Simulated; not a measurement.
# Cu_Zr (0) in a 96-atom cell of ZrO2 (P2_1/c), part 2 of 3

Wanted: the geometry of Cu_Zr at charge 0 in ZrO2 (P2_1/c), and the states that it brings. We take a cell of 96 host atoms with 1 Zr taken out and 1 Cu put in.

Plane-wave PAW DFT, r2SCAN and PBEsol; relaxation and single points of a defect supercell.

So far: Set-up; Geometry, r2SCAN.

### 2. Geometry, r2SCAN (continued)

Level of this step: plane-wave PAW DFT, r2SCAN; relaxation of all atoms of a defect supercell; PAW set soft_1.

The steps of the relaxation:

```
step  energy less that of the first step (eV)  largest force component (eV/Å)
   1                                   0.0000                          2.1087
   2                                  -1.3840                          1.4884
   3                                  -2.2043                          0.4826
   4                                  -2.2861                          0.5086
   5                                  -2.3979                          0.1583
   6                                  -2.4137                          0.2057
   7                                  -2.4269                          0.3998
   8                                  -2.4680                          0.2734
   9                                  -1.8116                          1.7197
  10                                  -2.5060                          0.0773
  11                                  -2.5005                          0.2213
  12                                  -2.5150                          0.0359
  13                                  -2.5148                          0.1204
  14                                  -2.5175                          0.0449
  15                                  -2.5177                          0.0144
  16                                  -2.5177                          0.0144
```

Relaxation steps 9, 11, 13 were tried and not accepted.

The atoms that moved most (Å, from the sites as typed, ahead of the random displacement, the mean shift of all atoms taken out):

```
atom      dx      dy      dz  length
 O93   0.151   0.207   0.216   0.335
Cu88  -0.105  -0.119  -0.259   0.304
 O68  -0.010   0.205  -0.128   0.242
 O91  -0.132  -0.121   0.121   0.216
 O78  -0.047  -0.081   0.106   0.142
 O95   0.066   0.089  -0.024   0.114
 O79  -0.035  -0.022   0.086   0.095
 O90   0.076  -0.050  -0.006   0.092
```

The largest force component ends at 0.0144 eV/Å, within the tolerance of 0.02 eV/Å. The energy fell by 2.52 eV, counted from the randomly displaced start.

Neighbours of Cu88 at the end:

```
atom  distance (Å)
 O24         1.864
 O77         1.875
 O91         2.008
 O68         2.074
 O90         2.111
 O58         2.164
 O93         2.885
 Zr1         3.131
```

### 3. Single point

Defect states can disperse in a cell of this size, so the energy is taken again at a 2×2×2 shifted mesh, on the relaxed structure. This run also reports how far each state near the gap is spread, and the spin density at the nuclei.

The sampling is now a 2×2×2 shifted mesh.

q0_M1.point/input.yaml reads:

```yaml
crystal:
  checkpoint: "../q0_M1.relax.run"
  host: checkpoint
basis:
  ecutwfc: 500
  xc_grid: 2
hamiltonian:
  xc: r2scan
  pseudopotentials: { kind: paw, paw: { folder: soft_1 } }
kpoints:
  mp_grid: { grid: [2, 2, 2], shift: [0.5, 0.5, 0.5] }
magnetization:
  spin_polarized: true
  initial_magnetization: 1
  spin_locking: { lock_magnetization: hard }
scf:
  occupations: { method: fermi_dirac, width: 0.01 }
  max_iter: 60
output:
  forces: true
  eigenvalues: true
  charged_corrections:
    epsilon: [[5.41, 0.0, 0.17], [0.0, 5.46, 0.0], [0.17, 0.0, 5.06]]
    static_epsilon: [[24.57, 0.0, 1.56], [0.0, 22.75, 0.0], [1.56, 0.0, 17.9]]
    defect_position: [0.638072, 0.521056, 0.60488]
  eigenstates: { localisation: true }
  populations: true
  efg: {}
  band_densities: [{ bands: [v1, v1] }, { bands: [c1, c1] }]
  write_density: true
  write_potential: true
  volumetric_format: npy
  elf: true
checkpoint:
  read: "../q0_M1.relax.run"
  write: "../q0_M1.point.run"
  compress: false
  write_wavefunctions: false
  write_every: 100000
```

Command:

```
dft run input.yaml --threads 5 --pin off --max-ram 37683MiB --backend cuda --events-out ev --progress --plain --runs-dir out
```

Numbers of over 12 decimals in the logs are rounded to 6 here.

What it wrote:

```text
[...]
crystal.checkpoint: the structure is that of <dir>, a `relax` run, at its step 16: its result, under r2scan at a charge of 0 e; 96 atoms read, 1 with a starting moment; crystal.structure_sha256 for this input is
Zr: output.efg is read without spin–orbit coupling, which moves field gradients at and beside such atoms by some per cent and up to a factor of two; PAW files take it under magnetization.noncollinear and magnetization.spin_orbit
[...]
concurrent solve slots: 4 of 5 are kept, ahead of what memory takes: no pass of the eigensolver takes more rounds on 4
[...]
GPU FFT provider: cuFFT
GPU libraries: cuBLAS 13.8.2, cuFFT 12.4.0, cuSOLVER 12.3.4
Crystal: 96 atoms, lattice volume = 1132.759 Å³
Basis set: ecut = 500 eV, 28759 PW (Γ), exchange–correlation on 160×160×160 points (8 copies of the dense FFT grid, shifted against one another)
Bands: 484, of which v1, the nominal top of the filled ones, is band 388 counted from 1 (387 counted from 0)
Symmetry: 1 space group operations
[...]
k-points: 4 of 8 (time reversal used)
[...]
Stability of the state it starts from, as read at its close in the collinear treatment: not read, because the mixer in use, unlike msr1, does not test its closes by its own steps (another_mixer); its run was given moments
Starting moments: Σ|m| = 1 μB on 1 of 96 sites; this step starts from the density that it was given
[...]
GPU buffer pool allocated for 512000 grid points (all kernels)
[...]
SCF iter   8: F=-173248.246378 eV  HF=-173248.246377 eV  |F-HF|=5.47e-8  |Δ(HF+E_count)|=   1.91e-7  Δρ=8.53e-7 (↑7.26e-7 ↓8.53e-7)  dr2=1.00e-8  dr2_τ=3.06e-10  dr2_m=1.93e-9  M=1.000 μB ∫|m|=1.217 μB  ethr=7.06e-12  ⟨swp⟩=11.5  Hψ=30332  notcnv=0
SCF 1 converged in 8 iterations: F = -173248.246378 eV  dr2 = 1.00e-8
[...]
this state was not tested for a lower state beside it, because the mixer in use, unlike msr1, does not test its closes by its own steps (another_mixer; see scf.mixing.algorithm and scf.lower_state_search)
SCF converged after 8 iterations
Magnetization: 1.0000 μB (388.0000 up, 387.0000 down)
Absolute magnetization: 1.2207 μB (∫|ρ↑−ρ↓|, with the PAW one-centre terms)
[...]
Per-site moments (μB) at R_I (Å): [(-0.000798085, 0.847129), (7.403284623901556e-5, 0.843600), (7.03950701156081e-5, 0.843027), [... 93 left out ...]
Free energy (F): -173248.246378 eV
[...]
Internal energy: -173248.246378 eV  (E = F + TS)
E sigma→0 (E₀):  -173248.246378 eV
Fermi energy:    10.062699 (↑ 10.052980, ↓ 10.228311) eV
[...]
--- Forces (eV/Å), atoms counted from 1 ---
  atom   1  Zr    -0.00125988     0.00739493    -0.00221275
  atom   2  Zr    -0.00108592    -0.00183443     0.00432905
  [... 21 atoms left out ...]
  atom  24  O     -0.01528120    -0.01279547     0.00427699
  [... 33 atoms left out ...]
  atom  58  O      0.00436813     0.00102945    -0.00253855
  [... 9 atoms left out ...]
  atom  68  O     -0.00640872    -0.00420808     0.00702418
  [... 6 atoms left out ...]
  atom  75  Zr     0.00280128    -0.00590138     0.00111374
  [... 1 atom left out ...]
  atom  77  O     -0.01064170     0.00385770    -0.01053227
  [... 10 atoms left out ...]
  atom  88  Cu     0.00891128     0.00177194     0.00844319
  [... 1 atom left out ...]
  atom  90  O      0.01063458    -0.00290001    -0.00220000
  atom  91  O     -0.00210484    -0.01055372    -0.00630858
  [... 1 atom left out ...]
  atom  93  O     -0.01065904     0.00976273     0.00207761
  [... 3 atoms left out ...]
  max |Σ_I F_I| component: 1.83e-3 eV/Å
--- PAW observables at the nuclei: V_zz in 10²¹ V/m², potentials from the cell's mean, atoms counted from 1 ---
  atom   1  Zr V_zz =    +5.195234   η = 0.2288   by run symmetry: allowed
            electrostatic potential = -5924.383211 V   contact ρ = 508398.904084 e/Å³   contact ρ_s (e/Å³): all electrons -0.009754, valence -0.011395
  [... 44 lines on atoms farther from the defect left out ...]
  atom  24  O  V_zz =   +13.688460   η = 0.1859   by run symmetry: allowed
[...]
atom  58  O  V_zz =    +4.544771   η = 0.1794   by run symmetry: allowed
[...]
atom  68  O  V_zz =    +9.963343   η = 0.1150   by run symmetry: allowed
[...]
atom  75  Zr V_zz =    +6.552379   η = 0.4033   by run symmetry: allowed
[...]
atom  77  O  V_zz =   +13.962403   η = 0.2633   by run symmetry: allowed
[...]
atom  88  Cu V_zz =    -8.151232   η = 0.0745   by run symmetry: allowed
[...]
atom  90  O  V_zz =   +10.783164   η = 0.2066   by run symmetry: allowed
[...]
atom  91  O  V_zz =    +9.646556   η = 0.0845   by run symmetry: allowed
[...]
atom  93  O  V_zz =    -3.900012   η = 0.2118   by run symmetry: allowed
[...]
--- Band table (eV; the first three rows and the last of 8) ---
[...]
[... further k-points left out ...]
--- Löwdin populations: 96 sites ---
  site symbol       q [e]    m [muB]
     0     Zr     10.4581    -0.0021
     1     Zr     10.4489     0.0002
  [... 21 atoms left out ...]
    23      O      6.7024     0.0364
  [... 33 atoms left out ...]
    57      O      6.7496     0.1391
  [... 9 atoms left out ...]
    67      O      6.7605     0.0088
  [... 6 atoms left out ...]
    74     Zr     10.4423     0.0004
  [... 1 atom left out ...]
    76      O      6.6609     0.0467
  [... 10 atoms left out ...]
    87     Cu     17.5035     0.3903
  [... 1 atom left out ...]
    89      O      6.7174     0.3108
    90      O      6.7559     0.0214
  [... 1 atom left out ...]
    92      O      6.7018     0.0057
  [... 3 atoms left out ...]
  spilling = 0.004223 (of n_electrons = 775.000000)
--- Band densities, each state counted as filled ---
  window                                       electrons  max residual (eV)  cut levels
  bands: [v1, v1]                    1.000000 + 1.000000             5.1e-5           0
  bands: [c1, c1]                    1.000000 + 1.000000             6.2e-5           0
```

Wall time 35 s (1 × NVIDIA H100 80GB HBM3 with 5 threads of AMD EPYC 7R13 (Zen 3), shared host); peak memory 4.1 GiB; 2.4 min of CPU time.

In the SCF lines HF is the Harris–Foulkes energy and dr2 the Hartree energy of the density residual, in eV; the loop may stop once dr2 is under the threshold and the program's other checks hold. Hψ counts applications of the Hamiltonian.

Under r2SCAN at a 2×2×2 shifted mesh the largest force component on this structure is 0.02 eV/Å.

States next to the filling edge at the first k-point, on the run's own zero (eigenstates.tsv). The participation number counts the atoms that a state is spread over, of 96; bands count from 0.

```
spin  band  energy (eV)  occupation  participation  largest share on  share
down   381        9.507        1.00           51.3               O95   0.03
down   382        9.559        1.00           39.8               O90   0.08
down   383        9.586        1.00           27.6               O90   0.13
down   384        9.697        1.00           14.9               O93   0.22
down   385        9.792        1.00           23.8               O90   0.14
down   386        9.840        1.00           21.1               O90   0.14
down   387       10.615        0.00            4.9              Cu88   0.37
down   388       10.700        0.00            4.9              Cu88   0.38
down   389       14.174        0.00           58.5              Zr74   0.03
down   390       14.274        0.00           59.6              Zr14   0.04
down   391       14.361        0.00           60.9              Zr28   0.03
  up   382        9.518        1.00           40.5               O90   0.10
  up   383        9.560        1.00           41.9               O18   0.06
  up   384        9.615        1.00           15.6              Cu88   0.14
  up   385        9.675        1.00           15.9               O93   0.21
  up   386        9.752        1.00           23.7               O90   0.12
  up   387        9.820        1.00           22.7               O95   0.10
  up   388       10.281        0.00            6.2              Cu88   0.30
  up   389       14.171        0.00           58.7              Zr74   0.03
  up   390       14.273        0.00           59.4              Zr15   0.04
  up   391       14.360        0.00           60.9              Zr28   0.03
  up   392       14.466        0.00           45.3               Zr1   0.05
```

Under r2SCAN at the first k-point of a 2×2×2 shifted mesh, the highest filled state is spin down, spread over 21 of 96 atoms, and the lowest empty one, 0.44 eV above it, is spin up, spread over 6 of 96 atoms.

Löwdin populations of the atoms near the centre, and their excess over far atoms of the same element, which can also hold differences between inequivalent host sites (the log counts sites from 0):

```
atom  distance from the centre (Å)  electrons  excess
Cu88                          0.30     17.503       -
 O68                          1.93      6.760   0.032
 O91                          1.96      6.756   0.027
 O90                          1.97      6.717  -0.011
 O24                          2.04      6.702  -0.026
 O77                          2.09      6.661  -0.068
 O58                          2.32      6.750   0.021
 O93                          2.59      6.702  -0.027
```

The largest moments in the atoms' spheres: Cu88 0.46, O90 0.27, O58 0.12, O77 0.03, O24 0.03, O47 0.02 μB.

Isotropic hyperfine couplings from the contact spin densities (Fermi contact term with core polarisation, no dipolar part), the largest:

```
atom  isotope  distance from the centre (Å)  contact spin density (e/Å³)  A (MHz)
Cu88     63Cu                          0.30                       -0.812   -142.7
 O90      17O                          1.97                        0.808    -72.5
 O58      17O                          2.32                        0.495    -44.5
 O24      17O                          2.04                        0.164    -14.7
 O77      17O                          2.09                        0.136    -12.2
 O91      17O                          1.96                        0.118    -10.6
 O68      17O                          1.93                       0.0913     -8.2
Zr38     91Zr                          3.87                       0.0895     -5.5
Zr37     91Zr                          6.56                       0.0844     -5.2
 O47      17O                          4.52                       0.0430     -3.9
```

Spin density in the ab plane at fractional z = 0.605, through the centre, with atoms of Zr and O and Cu within 0.45 Å of it.

Values in units of 1e-1 e/Å³, 13 rows by 16 columns, each cell a mean:
```
0.0 0.0 0.0 0.0 0.0 0.0 0.0 0.0 0.0 0.0 0.0 0.0 0.0 0.0 0.0 0.0
0.0 0.0 0.0 0.0 0.0 0.0 0.0 0.0 0.0 0.0 0.0 0.0 0.0 0.0 0.0 0.0
0.0 0.0 0.0 0.0 0.0 0.0 0.0 0.0 0.0 0.0 0.0 0.0 0.0 0.0 0.0 0.0
0.0 0.0 0.0 0.0 0.0 0.0 0.0 0.0 0.0 0.0 0.0 0.0 0.0 0.0 0.0 0.0
0.0 0.0 0.0 0.0 0.0 0.0 0.0 0.0 0.4 0.2 0.0 0.0 0.0 0.0 0.0 0.0
0.0 0.0 0.0 0.0 0.0 0.0 0.0 0.0 0.0 1.2 1.2 0.0 0.0 0.0 0.0 0.0
0.0 0.0 0.0 0.0 0.0 0.0 0.0 0.1 0.0 2.0 3.7 0.1 0.0 0.0 0.0 0.0
0.0 0.0 0.0 0.0 0.0 0.0 0.0 0.2 0.2 0.0 0.0 0.0 0.0 0.0 0.0 0.0
0.0 0.0 0.0 0.0 0.0 0.0 0.0 0.0 0.0 0.0 0.0 0.0 0.0 0.0 0.0 0.0
0.0 0.0 0.0 0.0 0.0 0.0 0.0 0.0 0.0 0.0 0.0 0.0 0.0 0.0 0.0 0.0
0.0 0.0 0.0 0.0 0.0 0.0 0.0 0.0 0.0 0.0 0.0 0.0 0.0 0.0 0.0 0.0
0.0 0.0 0.0 0.0 0.0 0.0 0.0 0.0 0.0 0.0 0.0 0.0 0.0 0.0 0.0 0.0
0.0 0.0 0.0 0.0 0.0 0.0 0.0 0.0 0.0 0.0 0.0 0.0 0.0 0.0 0.0 0.0
```
Columns run along a (10.3 Å), rows up along b (10.5 Å). Atoms in or near the plane, at fractional coordinates: Zr at (0.36, 0.27), Zr at (0.14, 0.02), O at (0.47, 0.42), Zr at (0.37, 0.77), Zr at (0.14, 0.52), O at (0.47, 0.92), Zr at (0.86, 0.28), Zr at (0.64, 0.02), O at (0.97, 0.41), Cu at (0.62, 0.51), O at (0.97, 0.91).

ELF of down spins in the ab plane at fractional z = 0.605, through the centre, with atoms of Zr and O and Cu within 0.45 Å of it. It is the smooth field of the valence electrons, not physical close to the nuclei.

Values, 13 rows by 16 columns, each cell a mean:
```
0.64 0.44 0.59 0.31 0.05 0.09 0.63 0.76 0.66 0.42 0.57 0.31 0.05 0.10 0.63 0.76
0.74 0.21 0.04 0.09 0.11 0.14 0.45 0.73 0.73 0.22 0.04 0.11 0.13 0.14 0.47 0.74
0.18 0.05 0.02 0.05 0.26 0.72 0.66 0.26 0.18 0.06 0.02 0.06 0.31 0.72 0.60 0.23
0.59 0.44 0.08 0.05 0.21 0.62 0.62 0.30 0.64 0.51 0.08 0.05 0.27 0.63 0.54 0.29
0.71 0.43 0.15 0.14 0.35 0.27 0.08 0.45 0.71 0.51 0.11 0.26 0.52 0.33 0.08 0.49
0.19 0.56 0.64 0.46 0.21 0.21 0.04 0.10 0.21 0.18 0.16 0.19 0.45 0.32 0.05 0.12
0.39 0.61 0.59 0.56 0.04 0.06 0.43 0.63 0.39 0.20 0.28 0.12 0.06 0.05 0.36 0.61
0.76 0.27 0.21 0.11 0.10 0.09 0.60 0.76 0.73 0.20 0.10 0.09 0.06 0.08 0.60 0.74
0.48 0.11 0.03 0.08 0.17 0.47 0.43 0.49 0.45 0.08 0.04 0.07 0.21 0.54 0.46 0.51
0.28 0.19 0.03 0.03 0.35 0.76 0.73 0.20 0.30 0.21 0.04 0.03 0.41 0.74 0.71 0.18
0.77 0.58 0.10 0.11 0.23 0.33 0.23 0.46 0.77 0.59 0.10 0.10 0.23 0.31 0.20 0.48
0.47 0.37 0.44 0.22 0.35 0.33 0.06 0.30 0.46 0.38 0.46 0.23 0.35 0.33 0.06 0.31
0.18 0.67 0.49 0.62 0.08 0.08 0.13 0.28 0.18 0.66 0.48 0.64 0.09 0.08 0.12 0.27
```
Columns run along a (10.3 Å), rows up along b (10.5 Å). Atoms in or near the plane, at fractional coordinates: Zr at (0.36, 0.27), Zr at (0.14, 0.02), O at (0.47, 0.42), Zr at (0.37, 0.77), Zr at (0.14, 0.52), O at (0.47, 0.92), Zr at (0.86, 0.28), Zr at (0.64, 0.02), O at (0.97, 0.41), Cu at (0.62, 0.51), O at (0.97, 0.91).

Valence density in the ab plane at fractional z = 0.605, through the centre, with atoms of Zr and O and Cu within 0.45 Å of it. It is the smooth field of the valence electrons, not physical close to the nuclei.

Values in e/Å³, 13 rows by 16 columns, each cell a mean:
```
 1  1  2  1  0  0  1  3  2  1  2  1  0  0  1  3
 1  0  0  0  0  0  1  3  1  0  0  0  0  0  1  3
 0  0  0  0  1  3  2  0  0  0  0  0  1  2  2  0
 0  0  0  0  0  2  2  0  0  0  0  0  1  2  1  0
 1  0  0  0  0  0  0  0  1  0  0  0  0  0  0  0
 0  2  3  1  0  0  0  0  0  2  4  0  0  0  0  0
 1  2  3  1  0  0  0  1  1  7 14  1  0  0  0  1
 2  0  0  0  0  0  1  4  2  0  0  0  0  0  1  4
 0  0  0  0  0  1  1  1  0  0  0  0  0  2  1  1
 0  0  0  0  1  3  2  0  0  0  0  0  1  3  2  0
 1  0  0  0  0  1  0  0  1  0  0  0  0  1  0  0
 0  1  1  0  0  0  0  0  0  1  1  0  0  0  0  0
 0  3  4  2  0  0  0  0  0  3  4  2  0  0  0  0
```
Columns run along a (10.3 Å), rows up along b (10.5 Å). Atoms in or near the plane, at fractional coordinates: Zr at (0.36, 0.27), Zr at (0.14, 0.02), O at (0.47, 0.42), Zr at (0.37, 0.77), Zr at (0.14, 0.52), O at (0.47, 0.92), Zr at (0.86, 0.28), Zr at (0.64, 0.02), O at (0.97, 0.41), Cu at (0.62, 0.51), O at (0.97, 0.91).

[end of part 2 of 3]

[Logs are printed without paths, hosts, clocks, repeated set-up lines and the standing remarks that a program may print on its own settings, such as how far it seeks lower states.]

[Hosts, paths, dates, database ids (printed as entryN), source tags and the programs' standing remarks are cut or masked in the printed files.]

[A defect's name tells the site on which it was built; relaxed atoms can leave that site.]

[For some hosts the program warned that the k-mesh of the response run may be too coarse for force constants and the static dielectric constant; such warnings are not shown here.]
